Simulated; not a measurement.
# Cost against accuracy in the optics of TlS4Br (model structure), part 2 of 2

Aim: to see which settings the spectrum of TlS4Br (model structure) depends on, and what each costs. The structure is a model built here, which may or may not match a known phase. It was built so: All Cl replaced by Br and O replaced by S in the F-43m structure of TlClO4.

DFT, PBE, plane-wave PAW, default files, scalar-relativistic, independent-particle optical response without local fields.

So far. Step 5 (Strain, z -3.0 %): The conductivity's main peak above 1 eV goes from 3.50 to 3.59 eV, the Drude plasma energy along the first axis goes from 1.11 to 1.21 eV and the centre of weight of the strongest loss peak goes from 16.8 to 16.9 eV, at 3.3 times the base run's time. Step 6 (Spin-orbit coupling): The conductivity's main peak above 1 eV goes from 3.50 to 3.44 eV and the Drude plasma energy along the first axis goes from 1.11 to 1.04 eV, at 6.5 times the base run's time.

## (7) Coarser mesh, 4×4×4

The spectrum is a sum over the zone, so the mesh is the first thing to converge.

This step: DFT, PBE, plane-wave PAW, default files, scalar-relativistic, independent-particle optical response without local fields.

input.yaml

```yaml
crystal:
  lattice:
    - [0.0, 4.7961115077, 4.7961115077]
    - [4.7961115077, 0.0, 4.7961115077]
    - [4.7961115077, 4.7961115077, 0.0]
  atoms:
    - { symbol: Tl, position: [0.5, 0.5, 0.5] }
    - { symbol: Br, position: [0.0, 0.0, 0.0] }
    - { symbol: S, position: [0.4696934827, 0.8434355058, 0.8434355058] }
    - { symbol: S, position: [0.8434355058, 0.8434355058, 0.8434355058] }
    - { symbol: S, position: [0.8434355058, 0.8434355058, 0.4696934827] }
    - { symbol: S, position: [0.8434355058, 0.4696934827, 0.8434355058] }
kpoints:
  mp_grid: { grid: [6, 6, 6] }
scf:
  occupations: { method: fermi_dirac, width: 0.1 }
hamiltonian:
  xc: pbe
  pseudopotentials: { kind: paw }
output:
  optics:
    e_range: [0, 25]
    de: 0.05
    sigma: 0.1
    drude_damping: 0.2
    nscf_kmesh: { grid: [4, 4, 4] }
    bands: auto
```

On the command line:

```sh
$ dft run input.yaml --threads 2 --pin off --max-ram 5120MiB --backend cpu --events-out ev --progress --plain --runs-dir out
```

Numbers of over 12 decimals in the logs are rounded to 6 here.

Output:

```text
[...]
Crystal: 6 atoms, lattice volume = 220.647 Å³
Basis set: ecut = 420 eV, 4285 PW (Γ)
Bands: 28, of which v1, the nominal top of the filled ones, is band 22 counted from 1 (21 counted from 0)
[...]
k-points: 16 of 216 (time reversal used)
[...]
SCF 1 converged in 10 iterations: F = -17831.416777 eV  dr2 = 3.89e-12
[...]
SCF converged after 10 iterations
Free energy (F): -17831.416777 eV
[...]
Fermi energy:    2.721201 eV
[...]
(head of the table of spectra)
# intraband_term = drude
# n_periodic_directions = 3
[...]
# eps1_interband_at_0_completed(xx yy zz) = 123.124265 123.124265 123.124265
# k_sum = mesh_cells
# eps2_relative_error = 0.0008
# drude_weight_relative_error = 0.0061
# eps1_interband_at_0_relative_error = 0.0056
# f_sum_interband_n_eff(xx yy zz) = 39.496686 39.496686 39.496686
# f_sum_interband_n_eff_momentum_only(xx yy zz) = 41.701647 41.701647 41.701647
# fermi_ev = 2.721381
# fermi_mp_grid = 4 4 4
# fermi_mp_shift = 0 0 0
# occupation_method = fermi_dirac
# smearing_width_ev = 1e-1
# drude_damping_ev = 2e-1
[...]
# drude_plasma_energy_ev(xx yy zz) = 1.113984 1.113984 1.113984
# f_sum_intraband_n_eff(xx yy zz) = 0.198583 0.198583 0.198583
# f_sum_n_eff(xx yy zz) = 39.695269 39.695269 39.695269 of n_electrons = 44.000000
```

Elapsed: 24 s, on 2 threads of AMD EPYC 9R45 (Zen 5), shared host; peak memory 1.2 GiB.

Read-outs, printed or worked out from the files:

| Item | Value |
| --- | --- |
| main peak of the optical conductivity above 1 eV, first axis | 3.499 eV |
| centre of weight of the strongest loss peak in the window | 16.83 eV |
| Drude plasma energy, first axis | 1.114 eV |
| bands summed | 138 |
| spectra valid up to | 32.38 eV |
| program's estimate of the k-sum error in Im epsilon | 0.08 % |
| electrons in the f-sum | 39.70 |

The Im ε has structure finer than the step of the table below, so its rows give means over 1 eV, whole bins alone (the curve runs from 0.3 to 25 eV). Peaks (eV: height): base run 0.7: 13.2, 1.6: 8.50, 2.4: 9.59, 3.5: 12.5, 8.1: 3.31; coarser mesh, 4×4×4 0.7: 13.2, 1.6: 8.50, 2.4: 9.59, 3.5: 12.5, 8.1: 3.31.

The runs together. The Im ε by photon energy; means over each step:

| photon energy (eV) | base run | coarser mesh, 4×4×4 |
| --- | --- | --- |
| 1 | 8.15 | 8.15 |
| 2 | 7.96 | 7.96 |
| 3 | 9.08 | 9.08 |
| 4 | 6.70 | 6.70 |
| 5 | 3.05 | 3.05 |
| 6 | 1.34 | 1.34 |
| 7 | 1.84 | 1.84 |
| 8 | 2.60 | 2.60 |
| 9 | 2.75 | 2.75 |
| 10 | 1.99 | 1.99 |
| 11 | 1.45 | 1.45 |
| 12 | 1.46 | 1.46 |
| 13 | 1.22 | 1.22 |
| 14 | 1.08 | 1.08 |
| 15 | 0.910 | 0.911 |
| 16 | 0.480 | 0.480 |
| 17 | 0.408 | 0.408 |
| 18 | 0.317 | 0.317 |
| 19 | 0.266 | 0.266 |
| 20 | 0.199 | 0.199 |
| 21 | 0.168 | 0.168 |
| 22 | 0.145 | 0.145 |
| 23 | 0.129 | 0.129 |
| 24 | 0.145 | 0.145 |

The conductivity's main peak above 1 eV stays at 3.50 eV, the Drude plasma energy along the first axis stays at 1.11 eV and the centre of weight of the strongest loss peak stays at 16.8 eV, in 67 % of the base run's time.

## (8) Another setting tried

In this try the input is made faulty on purpose, to show what that does.

input.yaml, as its differences from that of step 7:

```diff
@@ -16,2 +16,3 @@
   occupations: { method: fermi_dirac, width: 0.1 }
+  max_iter: 60
 hamiltonian:
@@ -23,5 +24,5 @@
     de: 0.05
-    sigma: 0.1
+    sigma: "0.1 nm"
     drude_damping: 0.2
-    nscf_kmesh: { grid: [4, 4, 4] }
+    nscf_kmesh: { grid: [6, 6, 6] }
     bands: auto
```

Output:

```text
Error: YAML parse error: error: line 25 column 12: expected [energy], got [length] (`nm`)
  --> <input>:25:12
   |
23 |     e_range: [0, 25]
24 |     de: 0.05
25 |     sigma: "0.1 nm"
   |            ^ expected [energy], got [length] (`nm`)
26 |     drude_damping: 0.2
27 |     nscf_kmesh: { grid: [6, 6, 6] }
   |
```

The job ended after 0.02 s (2 threads; peak memory 0.031 GiB).

The run ended with an error.

The program's message: “Error: YAML parse error: error: line 25 column 12: expected [energy], got [length] (`nm`)”

The change that led to it: output.optics.sigma = "0.1 nm".

The base run's input doesn't have this fault.

## (9) Runs side by side

Missteps, static runs and runs along another axis are left out of this table.

Times are for 2 threads of AMD EPYC 9R45 (Zen 5), shared host. The runs compared:

| no. | run | Drude plasma energy, first axis (eV) | main peak of the optical conductivity above 1 eV, first axis (eV) | time | memory (GiB) |
| --- | --- | --- | --- | --- | --- |
| 1 | spectrum | 1.114 | 3.499 | 36 s | 1.5 |
| 2 | carrier damping, 0.01 eV | 1.114 | 3.499 | 36 s | 1.5 |
| 3 | strain, z -3.0 % | 1.209 | 3.586 | 2 min | 1.9 |
| 4 | spin-orbit coupling | 1.043 | 3.435 | 4 min | 3.0 |
| 5 | coarser mesh, 4×4×4 | 1.114 | 3.499 | 24 s | 1.2 |

## (10) Summary of results

- main peak of the optical conductivity above 1 eV, first axis: 3.50 eV
- Drude plasma energy, first axis: 1.11 eV
- centre of weight of the strongest loss peak in the window, first axis: 16.8 eV

In words: The Drude plasma energy along the first axis, missteps apart, moves most in “strain, z -3.0 %” (+9 %) and “spin-orbit coupling” (-6 %). It changes by under 1 % in “coarser mesh, 4×4×4” and “carrier damping, 0.01 eV”. Along x the bare Drude plasma energy is 1.1 eV; Re ε first rises through zero at 0.51 eV, far lower, because interband transitions screen the carriers. Im ε is 9.1 there, so the loss peak at that energy is weak. Across the runs of step 9 the Drude plasma energy, first axis runs from 1.04 eV (spin-orbit coupling) to 1.21 eV (strain, z -3.0 %), while the wall time spans a factor of 9.8. In the base run ε includes the program's bounded estimate of what the bands above those summed add. The carriers' damping of 0.2 eV is typed, not computed; at 0.8 eV the carriers give 4 % of Im ε along the first axis; the rest comes from the sum over bands, which at low energy also holds close bands and the noise of the mesh. Spin-orbit coupling is left out of the base run although heavy atoms are present. Bands touch or overlap by little at this level, so the carriers are few and their weight hangs on smearing, mesh and functional. The Fermi-Dirac width of 0.1 eV acts as an electron temperature of 1200 K in the carriers' term.

[Logs are printed without paths, hosts, clocks, repeated set-up lines and the standing remarks that a program may print on its own settings, such as how far it seeks lower states.]

[Hosts, paths, dates, database ids (printed as entryN), source tags and the programs' standing remarks are cut or masked in the printed files.]
